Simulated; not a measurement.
# H_i (antibonding, by N) (0) in a 54-atom cell of GaN (F-43m)

One charge state (0) of a hydrogen interstitial in GaN (F-43m), run in a cell of 54 host atoms with 1 H put in.

Main program and level: unnamed code; plane-wave PAW DFT, r2SCAN; relaxation and single points of a defect supercell.

### Step 1. The starting structure

The cell holds 55 atoms: 27 Ga, 27 N and 1 H. Cell: a = 9.685 Å, b = 9.685 Å, c = 9.685 Å, α = 60.0°, β = 60.0°, γ = 60.0°. It derives from GaN (space group F-43m). Nearest the centre at fractional (0.461, 0.461, 0.285): H55 at 0.00 Å, N28 at 1.05 Å, Ga27 at 1.90 Å, Ga33 at 1.90 Å, Ga45 at 1.90 Å, N26 at 2.45 Å, N44 at 2.45 Å, N32 at 2.45 Å.

Coordinates:

```xyz
55
Lattice="0.0000 6.8485 6.8485 6.8485 0.0000 6.8485 6.8485 6.8485 0.0000" Properties=species:S:1:pos:R:3 pbc="T T T"
Ga    0.0000    0.0000    0.0000
N     1.1414    1.1414    1.1414
Ga    2.2828    2.2828    0.0000
N     3.4243    3.4243    1.1414
Ga    4.5657    4.5657    0.0000
N     5.7071    5.7071    1.1414
Ga    2.2828    0.0000    2.2828
N     3.4243    1.1414    3.4243
Ga    4.5657    2.2828    2.2828
N     5.7071    3.4243    3.4243
Ga    6.8485    4.5657    2.2828
N     7.9899    5.7071    3.4243
Ga    4.5657    0.0000    4.5657
N     5.7071    1.1414    5.7071
Ga    6.8485    2.2828    4.5657
N     7.9899    3.4243    5.7071
Ga    9.1313    4.5657    4.5657
N    10.2728    5.7071    5.7071
Ga    0.0000    2.2828    2.2828
N     1.1414    3.4243    3.4243
Ga    2.2828    4.5657    2.2828
N     3.4243    5.7071    3.4243
Ga    4.5657    6.8485    2.2828
N     5.7071    7.9899    3.4243
Ga    2.2828    2.2828    4.5657
N     3.4243    3.4243    5.7071
Ga    4.5657    4.5657    4.5657
N     5.7071    5.7071    5.7071
Ga    6.8485    6.8485    4.5657
N     7.9899    7.9899    5.7071
Ga    4.5657    2.2828    6.8485
N     5.7071    3.4243    7.9899
Ga    6.8485    4.5657    6.8485
N     7.9899    5.7071    7.9899
Ga    9.1313    6.8485    6.8485
N    10.2728    7.9899    7.9899
Ga    0.0000    4.5657    4.5657
N     1.1414    5.7071    5.7071
Ga    2.2828    6.8485    4.5657
N     3.4243    7.9899    5.7071
Ga    4.5657    9.1313    4.5657
N     5.7071   10.2728    5.7071
Ga    2.2828    4.5657    6.8485
N     3.4243    5.7071    7.9899
Ga    4.5657    6.8485    6.8485
N     5.7071    7.9899    7.9899
Ga    6.8485    9.1313    6.8485
N     7.9899   10.2728    7.9899
Ga    4.5657    4.5657    9.1313
N     5.7071    5.7071   10.2728
Ga    6.8485    6.8485    9.1313
N     7.9899    7.9899   10.2728
Ga    9.1313    9.1313    9.1313
N    10.2728   10.2728   10.2728
H     5.1037    5.1037    6.3104
```

Known beforehand: the electronic dielectric constant, 6.00, and the static one, 10.56, computed on the host (DFPT, PBEsol, on the r2SCAN cell), and a cell off the functional's own equilibrium shifts the ionic part.

The relaxed host is scaled by +1.5 % along all axes; the dielectric constants are those of the unstrained host.

The cell's shortest repeat is 9.7 Å.

The run is spin-polarised, with the moment locked to 1 μB.

### Step 2. Relaxation, r2SCAN

Random displacements of about 0.05 Å break the site symmetry at the start, so that the relaxation can reach a distorted minimum if there is one. Forces are taken on a 2×2×2 shifted mesh. The electron count is odd, so at least one spin is unpaired; this run locks the moment at 1 μB.

q0_M1.relax/input.yaml

```yaml
crystal:
  lattice:
    - [0.0, 6.84850019, 6.84850019]
    - [6.84850019, 0.0, 6.84850019]
    - [6.84850019, 6.84850019, 0.0]
  atoms:
    - { symbol: Ga, position: [0.0, 0.0, 0.0] }
    - { symbol: "N", position: [0.08333333, 0.08333333, 0.08333333] }
    - { symbol: Ga, position: [0.0, 0.0, 0.33333333] }
    - { symbol: "N", position: [0.08333333, 0.08333333, 0.41666667] }
    - { symbol: Ga, position: [0.0, 0.0, 0.66666667] }
    - { symbol: "N", position: [0.08333333, 0.08333333, 0.75] }
    - { symbol: Ga, position: [0.0, 0.33333333, 0.0] }
    - { symbol: "N", position: [0.08333333, 0.41666667, 0.08333333] }
    - { symbol: Ga, position: [0.0, 0.33333333, 0.33333333] }
    - { symbol: "N", position: [0.08333333, 0.41666667, 0.41666667] }
    - { symbol: Ga, position: [0.0, 0.33333333, 0.66666667] }
    - { symbol: "N", position: [0.08333333, 0.41666667, 0.75] }
    - { symbol: Ga, position: [0.0, 0.66666667, 0.0] }
    - { symbol: "N", position: [0.08333333, 0.75, 0.08333333] }
    - { symbol: Ga, position: [0.0, 0.66666667, 0.33333333] }
    - { symbol: "N", position: [0.08333333, 0.75, 0.41666667] }
    - { symbol: Ga, position: [0.0, 0.66666667, 0.66666667] }
    - { symbol: "N", position: [0.08333333, 0.75, 0.75] }
    - { symbol: Ga, position: [0.33333333, 0.0, 0.0] }
    - { symbol: "N", position: [0.41666667, 0.08333333, 0.08333333] }
    - { symbol: Ga, position: [0.33333333, 0.0, 0.33333333] }
    - { symbol: "N", position: [0.41666667, 0.08333333, 0.41666667] }
    - { symbol: Ga, position: [0.33333333, 0.0, 0.66666667] }
    - { symbol: "N", position: [0.41666667, 0.08333333, 0.75] }
    - { symbol: Ga, position: [0.33333333, 0.33333333, 0.0] }
    - { symbol: "N", position: [0.41666667, 0.41666667, 0.08333333] }
    - { symbol: Ga, position: [0.33333333, 0.33333333, 0.33333333] }
    - { symbol: "N", position: [0.41666667, 0.41666667, 0.41666667] }
    - { symbol: Ga, position: [0.33333333, 0.33333333, 0.66666667] }
    - { symbol: "N", position: [0.41666667, 0.41666667, 0.75] }
    - { symbol: Ga, position: [0.33333333, 0.66666667, 0.0] }
    - { symbol: "N", position: [0.41666667, 0.75, 0.08333333] }
    - { symbol: Ga, position: [0.33333333, 0.66666667, 0.33333333] }
    - { symbol: "N", position: [0.41666667, 0.75, 0.41666667] }
    - { symbol: Ga, position: [0.33333333, 0.66666667, 0.66666667] }
    - { symbol: "N", position: [0.41666667, 0.75, 0.75] }
    - { symbol: Ga, position: [0.66666667, 0.0, 0.0] }
    - { symbol: "N", position: [0.75, 0.08333333, 0.08333333] }
    - { symbol: Ga, position: [0.66666667, 0.0, 0.33333333] }
    - { symbol: "N", position: [0.75, 0.08333333, 0.41666667] }
    - { symbol: Ga, position: [0.66666667, 0.0, 0.66666667] }
    - { symbol: "N", position: [0.75, 0.08333333, 0.75] }
    - { symbol: Ga, position: [0.66666667, 0.33333333, 0.0] }
    - { symbol: "N", position: [0.75, 0.41666667, 0.08333333] }
    - { symbol: Ga, position: [0.66666667, 0.33333333, 0.33333333] }
    - { symbol: "N", position: [0.75, 0.41666667, 0.41666667] }
    - { symbol: Ga, position: [0.66666667, 0.33333333, 0.66666667] }
    - { symbol: "N", position: [0.75, 0.41666667, 0.75] }
    - { symbol: Ga, position: [0.66666667, 0.66666667, 0.0] }
    - { symbol: "N", position: [0.75, 0.75, 0.08333333] }
    - { symbol: Ga, position: [0.66666667, 0.66666667, 0.33333333] }
    - { symbol: "N", position: [0.75, 0.75, 0.41666667] }
    - { symbol: Ga, position: [0.66666667, 0.66666667, 0.66666667] }
    - { symbol: "N", position: [0.75, 0.75, 0.75] }
    - { symbol: H, position: [0.460716, 0.460716, 0.284518] }
  host:
    repeats: [3, 3, 3]
    atoms:
      - { symbol: Ga, position: [0.0, 0.0, 0.0] }
      - { symbol: "N", position: [0.25, 0.25, 0.25] }
basis:
  ecutwfc: 500
  xc_grid: 2
hamiltonian:
  xc: r2scan
  pseudopotentials: { kind: paw, paw: { folder: soft_1 } }
kpoints:
  mp_grid: { grid: [2, 2, 2], shift: [0.5, 0.5, 0.5] }
magnetization:
  spin_polarized: true
  initial_magnetization: 1
  spin_locking: { lock_magnetization: hard }
scf:
  occupations: { method: fixed }
  max_iter: 60
output:
  forces: true
  charged_corrections:
    epsilon: 6.0
    static_epsilon: 10.56
    defect_position: [0.460716, 0.460716, 0.284518]
relax:
  f_tol: 0.02
  max_steps: 80
  random_displacement: { amplitude: 0.05, seed: 1323 }
checkpoint:
  write: "../q0_M1.relax.run"
  compress: false
  write_wavefunctions: true
  write_every: 100000
```

The run is started by

```
$ dft run input.yaml --threads 4 --pin off --max-ram 7536MiB --backend cpu --events-out ev --progress --plain --runs-dir out
```

Numbers of over 12 decimals in the logs are rounded to 6 here.

The program printed:

```text
[... repeated set-up lines and file paths are left out, and long positions are rounded to six places ...]
Warning: This run holds its total moment fixed (magnetization.spin_locking.lock_magnetization: hard) and mixes its density by anderson or broyden (scf.mixing.algorithm, typed or taken by auto). [...]
Engine: dft, x86_64-unknown-linux-gnu
Pseudopotentials: kind: paw
Pseudopotential: Ga, paw, valence charge 13, recommended cutoff 500 eV (meta_gga), soft_1/Ga.paw
Pseudopotential: N, paw, valence charge 5, recommended cutoff 500 eV (meta_gga), soft_1/N.paw
Pseudopotential: H, paw, valence charge 1, recommended cutoff 500 eV (meta_gga), soft_1/H.paw
Functional definition: r2SCAN
  parameter k0 = 0.174
  parameter k1 = 0.065
  parameter a1 = 4.9479
  exchange = r2scan_x(k0 = k0, k1 = k1, a1 = a1)
  correlation = r2scan_c
Crystal: 55 atoms, lattice volume = 642.416 Å³
Basis set: ecut = 500 eV, 16361 PW (Γ), exchange–correlation on 144×144×144 points (8 copies of the dense FFT grid, shifted against one another)
Bands: 299, of which v1, the nominal top of the filled ones, is band 244 counted from 1 (243 counted from 0)
Symmetry: 1 space group operations
k-points: 4 of 8 (time reversal used)
Non-local potential: Ga, projectors of the file, l = 0: 2, l = 1: 2, l = 2: 3, l = 3: 1
Non-local potential: N, projectors of the file, l = 0: 2, l = 1: 2, l = 2: 1
Non-local potential: H, projectors of the file, l = 0: 2, l = 1: 1
PAW form: soft (Blöchl's): semilocal exchange-correlation on the pseudo side does not see the compensation charge
PAW frozen core: Ga, regenerated for the run's functional (the file was generated under x = pbe(κ = 0.804, μ = 0.219515), c = pbe(β = 0.066725))
PAW frozen core: N, regenerated for the run's functional (the file was generated under x = pbe(κ = 0.804, μ = 0.219515), c = pbe(β = 0.066725))
PAW one-centre angular grid: Ga, 590 points (default); XC on 160 Gauss nodes
PAW one-centre angular grid: N, 302 points (default); XC on 160 Gauss nodes
PAW one-centre angular grid: H, 302 points (default); XC on 160 Gauss nodes
Initial density: superposition of atomic densities (chi_scale 0.1, normalization cell, long waves kept (reshape's long-wave potential 0.04 eV rms))
Starting moments: Σ|m| = 1 μB on 55 of 55 sites
Initial wavefunctions: pseudopotential atomic-orbital guess
Functional: x = r2scan, c = r2scan; τ floored in thin density (d = 2e-4 eV/Å³)
SCF iter   1: F=—  HF=-112785.112515 eV  |F-HF|=—  |Δ(HF+E_count)|=         —  Δρ=5.67e-2 (↑5.43e-2 ↓5.67e-2)  dr2=6.43e1  dr2_τ=1.75e0  dr2_m=2.58e-2  M=1.000 μB ∫|m|=1.038 μB  β_m=1.20  ethr=3.10e-3  ⟨swp⟩=4.5  Hψ=6290  notcnv=0  defer=394
preconditioner: auto → Resta (q_TF=auto, 2.605 Å⁻¹)  ε∞=4.4  [insulator: Δε(μ)=0.576 eV  Ē_g=17.622 eV  n_scr=180 (ndim 8)  ℏωp=32.3 eV  f_vac=0.000  ε∞_Penn≈4.4]
spin=Collinear: Resta preconditioning applied to the charge; magnetization (m = ρ↑ − ρ↓) channel mixes plain (no charge-response kernel on spin).
SCF iter   2: F=—  HF=-112774.443659 eV  |F-HF|=—  |Δ(HF+E_count)|=    1.07e1  Δρ=3.57e-2 (↑3.57e-2 ↓3.51e-2)  dr2=2.27e1  dr2_τ=9.65e-2  dr2_m=1.40e-3  M=1.000 μB ∫|m|=1.069 μB  β_m=1.20  ethr=3.10e-3  ⟨swp⟩=2.0  Hψ=3909  notcnv=0  defer=402  κ⁻¹=1.0e0(r=1)
SCF iter   3: F=—  HF=-112772.595182 eV  |F-HF|=—  |Δ(HF+E_count)|=    1.85e0  Δρ=1.67e-2 (↑1.62e-2 ↓1.67e-2)  dr2=3.77e0  dr2_τ=2.26e-2  dr2_m=1.40e-3  M=1.000 μB ∫|m|=1.084 μB  β_m=1.20  ethr=3.10e-3  ⟨swp⟩=2.0  Hψ=3331  notcnv=0  defer=417  κ⁻¹=7.5e-2(r=2)
SCF iter   4: F=—  HF=-112772.503214 eV  |F-HF|=—  |Δ(HF+E_count)|=   9.20e-2  Δρ=8.94e-3 (↑8.94e-3 ↓8.77e-3)  dr2=1.14e0  dr2_τ=1.08e-2  dr2_m=3.22e-4  M=1.000 μB ∫|m|=1.090 μB  β_m=1.20  ethr=7.75e-4  ⟨swp⟩=2.0  Hψ=2639  notcnv=0  defer=421  κ⁻¹=1.1e-2(r=3)
SCF iter   5: F=—  HF=-112772.432581 eV  |F-HF|=—  |Δ(HF+E_count)|=   7.06e-2  Δρ=2.44e-3 (↑2.44e-3 ↓2.02e-3)  dr2=6.23e-2  dr2_τ=5.07e-4  dr2_m=5.87e-4  M=1.000 μB ∫|m|=1.094 μB  β_m=1.20  ethr=2.33e-4  ⟨swp⟩=2.0  Hψ=2667  notcnv=0  defer=426  κ⁻¹=3.7e-4(r=4)
SCF iter   6: F=—  HF=-112772.465291 eV  |F-HF|=—  |Δ(HF+E_count)|=   3.27e-2  Δρ=1.76e-3 (↑1.49e-3 ↓1.76e-3)  dr2=2.98e-2  dr2_τ=1.68e-4  dr2_m=1.72e-4  M=1.000 μB ∫|m|=1.095 μB  β_m=1.20  ethr=1.28e-5  ⟨swp⟩=2.1  Hψ=3962  notcnv=0  defer=428  κ⁻¹=2.8e-4(r=5)
SCF iter   7: F=—  HF=-112772.487028 eV  |F-HF|=—  |Δ(HF+E_count)|=   2.17e-2  Δρ=5.35e-4 (↑5.35e-4 ↓4.27e-4)  dr2=3.42e-3  dr2_τ=2.94e-5  dr2_m=8.21e-5  M=1.000 μB ∫|m|=1.094 μB  β_m=1.20  ethr=6.12e-6  ⟨swp⟩=2.1  Hψ=3962  notcnv=0  defer=428  κ⁻¹=4.9e-5(r=6)
SCF iter   8: F=—  HF=-112772.487233 eV  |F-HF|=—  |Δ(HF+E_count)|=   2.05e-4  Δρ=1.72e-4 (↑1.58e-4 ↓1.72e-4)  dr2=4.38e-4  dr2_τ=4.54e-6  dr2_m=5.48e-6  M=1.000 μB ∫|m|=1.095 μB  β_m=1.20  ethr=7.02e-7  ⟨swp⟩=2.0  Hψ=4356  notcnv=0  defer=428  κ⁻¹=1.7e-5(r=7)
SCF iter   9: F=—  HF=-112772.487471 eV  |F-HF|=—  |Δ(HF+E_count)|=   2.38e-4  Δρ=9.34e-5 (↑8.81e-5 ↓9.34e-5)  dr2=7.32e-5  dr2_τ=1.30e-6  dr2_m=2.63e-6  M=1.000 μB ∫|m|=1.094 μB  β_m=1.20  ethr=9.00e-8  ⟨swp⟩=3.0  Hψ=3950  notcnv=0  defer=428  κ⁻¹=2.9e-6(r=8)
[...]
relax step  10: F+E_penalty+E_count = -112774.43277661 eV  Δ(F+E_penalty+E_count) = +6.626e-2 eV  max|allowed force component| = 5.481e-1 eV/Å  Δτ_max = 0.1900 Å  (8 SCF iters, dr2 threshold 1.00e-4 eV, rejected (line search))
relax step  11: F+E_penalty+E_count = -112774.53871200 eV  Δ(F+E_penalty+E_count) = -3.968e-2 eV  max|allowed force component| = 9.226e-2 eV/Å  Δτ_max = 0.0930 Å  (12 SCF iters, accepted)
relax step  12: F+E_penalty+E_count = -112774.53776126 eV  Δ(F+E_penalty+E_count) = +9.507e-4 eV  max|allowed force component| = 1.060e-1 eV/Å  Δτ_max = 0.0349 Å  (9 SCF iters, dr2 threshold 5.32e-7 eV, rejected (line search))
relax step  13: F+E_penalty+E_count = -112774.54284538 eV  Δ(F+E_penalty+E_count) = -4.133e-3 eV  max|allowed force component| = 3.306e-2 eV/Å  Δτ_max = 0.0172 Å  (9 SCF iters, accepted)
[...]
relax step  14: F+E_penalty+E_count = -112774.54306379 eV  Δ(F+E_penalty+E_count) = -2.184e-4 eV  max|allowed force component| = 1.101e-2 eV/Å  Δτ_max = 0.0131 Å  (8 SCF iters, accepted)
NSCF: frozen V_eff on 4 k-points
the band table was solved once a step of the walk had ended and its energy, with any forces and stress, was formed, with the checks that follow a solve (9090 applications of the Hamiltonian). They found nothing against the state; [...]
iter 1 solved again at ethr=1.97e-12 eV; its pass at ethr=3.10e-3 eV (dr2=9.59e-9 eV) is discarded
SCF iter   1: F=—  HF=-112774.543064 eV  |F-HF|=—  |Δ(HF+E_count)|=         —  Δρ=7.91e-7 (↑7.91e-7 ↓7.57e-7)  dr2=9.62e-9  dr2_τ=9.89e-11  dr2_m=9.38e-11  M=1.000 μB ∫|m|=1.126 μB  β_m=1.20  ethr=1.97e-12  ⟨swp⟩=2.0  Hψ=8333  notcnv=0
SCF iter   2: F=-112774.543064 eV  HF=-112774.543064 eV  |F-HF|=8.57e-9  |Δ(HF+E_count)|=   8.32e-9  Δρ=6.02e-7 (↑5.90e-7 ↓6.02e-7)  dr2=5.83e-9  dr2_τ=5.14e-11  dr2_m=8.80e-12  M=1.000 μB ∫|m|=1.126 μB  ethr=1.97e-12  ⟨swp⟩=2.4  Hψ=4375  notcnv=0
SCF 15 converged in 2 iterations: F = -112774.543064 eV  dr2 = 5.83e-9
NSCF: frozen V_eff on 4 k-points
the band table was solved once a step of the walk had ended and its energy, with any forces and stress, was formed, with the checks that follow a solve (7141 applications of the Hamiltonian). They found nothing against the state; [...]
SCF converged after 2 iterations
Stability not checked: this state was not tested for a lower state beside it, because the mixer in use, unlike msr1, does not test its closes by its own steps (another_mixer; see scf.mixing.algorithm and scf.lower_state_search)
Magnetization: 1.0000 μB (244.0000 up, 243.0000 down)
Absolute magnetization: 1.1049 μB (∫|ρ↑−ρ↓|, with the PAW one-centre terms)
Spin contamination: 0.0042 ħ² per cell (⟨S²⟩ above its minimum at these occupations)
Per-site moments (μB) at R_I (Å): [(0.000234928, 0.814908), (0.00503007, 0.813647), (0.000842543, 0.813647), [... 52 left out ...]
Free energy (F): -112774.543064 eV
Harris-Foulkes:  -112774.543064 eV  (|F-HF|=8.57e-9)
Internal energy: -112774.543064 eV  (E = F + TS)
E sigma→0 (E₀):  -112774.543064 eV
Fermi energy:    11.444898 (↑ 11.558225, ↓ 8.728997) eV
--- Per-component energies (eV) ---
  E_band       = -685.632348
  E_kinetic    = 6469.710823
  E_local      = -39126.181500  (includes V_loc(G=0)·N_el)
  E_nonlocal   = -1436.834926
  E_hartree    = 24585.125901
  E_xc         = -3123.665245
  E_vxc        = -3775.613121  (∫ρ·V_xc dr)
  E_paw        = -57809.588335  (= ΣΔE_a)
  E_vpaw       = -12193.788132  (= ΣTr[D̂ρ^β])
  E_aug_tail   = -0.000126  (compensation charges beyond the density's cutoff)
  E_vtau       = 206.822469  (kinetic-family band-sum trace: ∫τ·v_τ [+ j·A + Jᵃ·Aᵃ] dr)
  E_ewald      = -42314.678642
  E_core_change = -18.431014  (= ΣΔE_core)
  E_smearing   = -0.000000  (= −TS)
  E_closure    = 0.000000  (closes the sum)
  Σ components = -112774.543064   (vs F -112774.543064, Δ=0.00e0)
--- Forces (eV/Å), atoms counted from 1 ---
  atom   1  Ga    -0.00155167    -0.00158627    -0.00112735
  atom   2  N     -0.00057720     0.00008445    -0.00002097
  [... 23 atoms left out ...]
  atom  26  N      0.00375545     0.00484111     0.00529022
  atom  27  Ga     0.00161882     0.00080501     0.00508582
  atom  28  N     -0.01111957    -0.00541600    -0.00350704
  [... 2 atoms left out ...]
  atom  31  Ga    -0.00031733     0.00048889    -0.00179967
  atom  32  N      0.00446445    -0.00290020     0.00093706
  atom  33  Ga     0.00012031    -0.00071829     0.00253533
  [... 9 atoms left out ...]
  atom  43  Ga     0.00063775     0.00078246    -0.00164136
  atom  44  N     -0.00068283     0.00007684    -0.00238828
  atom  45  Ga    -0.00035208    -0.00080886     0.00297535
  [... 9 atoms left out ...]
  atom  55  H     -0.00019536     0.00137085    -0.00597651
  max |Σ_I F_I| component: 5.68e-3 eV/Å
--- Band table (eV; the first three rows and the last of 8) ---
  k-point 0 ↑: bands = ["-8.3004", "-7.4727", "-7.1156", "-6.9859", [... 291 left out ...] "18.1242", "18.7796", "18.8970", "18.9541"]
  k-point 1 ↑: bands = ["-8.2906", "-7.3432", "-7.2152", "-7.0940", [... 291 left out ...] "18.0115", "18.2308", "18.5215", "18.5377"]
  [... further k-points left out ...]
--- Relaxed structure (14 steps of the walk, 12 accepted, 0 SCFs on fresh bases) ---
  F+E_penalty+E_count = -112774.54306379 eV   max|allowed force component| = 1.101e-2 eV/Å
  atoms:
    - { symbol: Ga, position: [-0.000551, -7.23163159367691e-5, 0.002555] }
    - { symbol: N, position: [0.082363, 0.082832, 0.086732] }
    [... 23 atoms left out ...]
    - { symbol: N, position: [0.415979, 0.416459, 0.081123] }
    - { symbol: Ga, position: [0.328069, 0.328557, 0.332144] }
    - { symbol: N, position: [0.440908, 0.441484, 0.343856] }
    [... 2 atoms left out ...]
    - { symbol: Ga, position: [0.332045, 0.668376, -0.000870] }
    - { symbol: N, position: [0.415952, 0.754355, 0.081174] }
    - { symbol: Ga, position: [0.328094, 0.678940, 0.332231] }
    [... 9 atoms left out ...]
    - { symbol: Ga, position: [0.667900, 0.332532, -0.000871] }
    - { symbol: N, position: [0.753926, 0.416404, 0.081177] }
    - { symbol: Ga, position: [0.678396, 0.328604, 0.332243] }
    [... 9 atoms left out ...]
    - { symbol: H, position: [0.483985, 0.484608, 0.214462] }
```

It took 19 min on 4 threads of Intel Xeon Platinum 8559C (Emerald Rapids), shared host; peak memory 6.4 GiB; 67 min of CPU time.

The steps of the relaxation:

| step | energy less that of the first step (eV) | largest force component (eV/Å) |
| --- | --- | --- |
| 1 | 0.0000 | 3.2161 |
| 2 | -1.4994 | 1.3338 |
| 3 | -1.9190 | 0.3357 |
| 4 | -1.9606 | 0.2970 |
| 5 | -1.9715 | 0.2076 |
| 6 | -1.9788 | 0.0321 |
| 7 | -1.9812 | 0.0383 |
| 8 | -1.9839 | 0.0615 |
| 9 | -2.0112 | 0.3948 |
| 10 | -1.9449 | 0.5481 |
| 11 | -2.0509 | 0.0923 |
| 12 | -2.0499 | 0.1060 |
| 13 | -2.0550 | 0.0331 |
| 14 | -2.0552 | 0.0110 |

Relaxation steps 10, 12 were tried and not accepted.

The atoms that moved most (Å, from the sites as typed, ahead of the random displacement, the mean shift of all atoms taken out):

| atom | dx | dy | dz | length |
| --- | --- | --- | --- | --- |
| N28 | -0.331 | -0.331 | 0.330 | 0.572 |
| H55 | -0.318 | -0.319 | 0.317 | 0.551 |
| Ga29 | 0.066 | 0.066 | -0.065 | 0.114 |
| Ga27 | -0.043 | -0.043 | -0.075 | 0.096 |
| Ga33 | 0.075 | -0.042 | 0.042 | 0.095 |
| Ga45 | -0.042 | 0.074 | 0.042 | 0.095 |
| N30 | 0.037 | 0.038 | -0.007 | 0.053 |
| N24 | 0.007 | 0.037 | -0.037 | 0.053 |

The largest force component ends at 0.0110 eV/Å, within the tolerance of 0.02 eV/Å. The energy fell by 2.06 eV, counted from the randomly displaced start.

Neighbours of H55 at the end:

| atom | distance (Å) |
| --- | --- |
| N28 | 1.023 |
| N26 | 2.162 |
| N32 | 2.164 |
| N44 | 2.165 |
| Ga27 | 2.168 |
| Ga33 | 2.169 |
| Ga45 | 2.170 |
| Ga31 | 2.534 |
| Ga43 | 2.535 |
| Ga49 | 2.536 |

(Continued in part 2 of 2.)

[Logs are printed without paths, hosts, clocks, repeated set-up lines and the standing remarks that a program may print on its own settings, such as how far it seeks lower states.]

[Hosts, paths, dates, database ids (printed as entryN), source tags and the programs' standing remarks are cut or masked in the printed files.]

[A defect's name tells the site on which it was built; relaxed atoms can leave that site.]

[For some hosts the program warned that the k-mesh of the response run may be too coarse for force constants and the static dielectric constant; such warnings are not shown here.]
